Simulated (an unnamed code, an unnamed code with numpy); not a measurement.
# Calculated records

### Band extrema and thermoelectric coefficients of H

The structure is tetragonal, space group I4/mmm (No. 139). Conventional cell: a = 3.524 Å, b = 3.524 Å, c = 4.518 Å, α = 90.00°, β = 90.00°, γ = 90.00°. H has 1 H at 0.76 Å nearest.

```
H
1.0
    -1.76210    1.76210    2.25893
     1.76210   -1.76210    2.25893
     1.76210    1.76210   -2.25893
H
2
Direct
  0.91609 0.91609 0.00000
  0.08391 0.08391 0.00000
```

```yaml
method: DFT PBEsol, scalar-relativistic, plane waves, norm-conserving pseudopotentials
program: the unnamed code and the unnamed code with numpy post-processing
settings_of_one_run: cutoff 979.61 eV, 10×10×10 k-mesh, fixed occupations, PAW set nc
cost: 8 runs, 2.7 min in all on 4 threads of Intel Xeon at 2.50GHz (Skylake/Cascade Lake), shared host (the runs of this entry)
notes: Semilocal functionals usually give gaps that are too small, and light masses that are too light along with them.
gap: 8.999 eV, indirect
valence_band_maximum: M
conduction_band_minimum: N
electron_masses_m: 0.535, 1.08, 1.46
electron_valleys: 4
hole_masses_m: 1.51, 7.62, 7.62
seebeck_coefficient_at_300_k_n_type_1e19_cm_minus3_x_y_z: -407, -407, -410 µV/K
seebeck_coefficient_at_300_k_p_type_1e19_cm_minus3_x_y_z: 495, 495, 481 µV/K
```

H has an indirect gap of 9.00 eV at this level, from M to N, with conductivity masses of 0.86 mₑ (from the curvature) for electrons and 3.2 mₑ for holes. The conduction valley is anisotropic: its heaviest mass is 2.7 times its lightest.

[Launcher and loader lines and one remark on files are left out of these logs.]

[Logs are printed without paths, hosts, clocks, repeated set-up lines and the standing remarks that a program may print on its own settings, such as how far it seeks lower states.]

[Hosts, paths, dates, database ids (printed as entryN), source tags and the programs' standing remarks are cut or masked in the printed files.]
